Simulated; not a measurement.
# Calculated records

**Effective band structure of Fe3Ge**

Symmetry: Fm-3m, No. 225, cubic system. The conventional cell has a = 5.751 Å, b = 5.751 Å, c = 5.751 Å, α = 90.00°, β = 90.00°, γ = 90.00°. Ge has 8 Fe at 2.49 Å nearest. Nearest to Fe lie 4 Ge at 2.49 Å and 4 Fe at 2.49 Å. Fe has 8 Fe at 2.49 Å nearest. Farther neighbours are not listed.

```yaml
method: DFT, r2SCAN, plane-wave PAW, default files, scalar-relativistic
program: unnamed code
settings: cutoff 500 eV, 10×10×10 k-mesh, Fermi-Dirac occupations, smearing width 0.05 eV, collinear spin, photon energies (21.2, 100, 1486.7, 2150, 5950) eV, gaussian fwhm 0.2 eV, lorentzian fwhm at zero 0.1 eV, lorentzian slope 0.03 eV per eV, sample temperature 77 K, light linear, analyser angle 54.7 deg from the beam (unpolarised) or the polarisation (linear), emission gaussian fwhm 0.5 eV, DOS k mesh 14×14×14, DOS method tetrahedron, spectral half width 0.1 eV, supercell matrix ([2, 1, 1], [1, 2, 1], [1, 1, 2]), paw, starting moments 0 3 3 3 μB
cost: 1 run, 55 s in all on 2 threads of Arm Neoverse V1, shared host (the runs of this entry)
notes: The run is spin-polarised, with a total moment of 7.17 μB a cell (absolute 7.97). The program’s warnings: moment headroom below auto and stability check not made. At 1486.7 eV the valence spectrum has its highest listed peaks within 13 eV at 0.2 eV (Fe 3d), 1.6 eV (Fe 3d), 2.3 eV (Fe 3d), 3.9 eV (Fe 3d) and 5.0 eV (Fe 3d), and the deeper Ge 3d line at 25.4 eV is higher still (without the spin–orbit splitting that a measurement shows). r²SCAN tends to overstate moments in itinerant metals.
least_gap_of_the_main_run_on_its_meshes_and_path: under 0.05 eV or none
weight_of_the_stored_levels_near_the_edges_6_ev_each_way_at_most_held_by_levels_of_under_half_a_state: 39 %, in 16.1 levels a point
strongest_listed_peak_within_13_ev_of_the_zero_at_1486p7_ev: 1.6 eV binding, mostly Fe 3d
strongest_listed_peak_within_13_ev_of_the_zero_at_21p2_ev: 1.6 eV binding, mostly Fe 3d
fe_3d_centre_of_the_filled_part: -2.70 eV (6.9 states an atom)
```

In Fe3Ge, 25 % of the unfolded weight of the stored levels near the edges (6 eV each way at most) lies in levels of weight 0.8 or more, which follow one band of the small cell, and 39 % in levels under 0.5; close or degenerate levels can share a band's weight without a visible splitting, and the cell has no clear gap on its mesh. At 21.2 eV the valence spectrum has its highest listed peaks within 10.8 eV at 0.2 eV (Fe 3d), 1.6 eV (Fe 3d), 2.3 eV (Fe 3d), 3.9 eV (Fe 3d) and 5.0 eV (Fe 3d).

[Logs are printed without paths, hosts, clocks, repeated set-up lines and the standing remarks that a program may print on its own settings, such as how far it seeks lower states.]

[Hosts, paths, dates, database ids (printed as entryN), source tags and the programs' standing remarks are cut or masked in the printed files.]

[Maps of the electrostatic potential energy from the program leave out the sawtooth potential of an applied field or a dipole correction, so their vacuum need not be flat; work functions include it.]
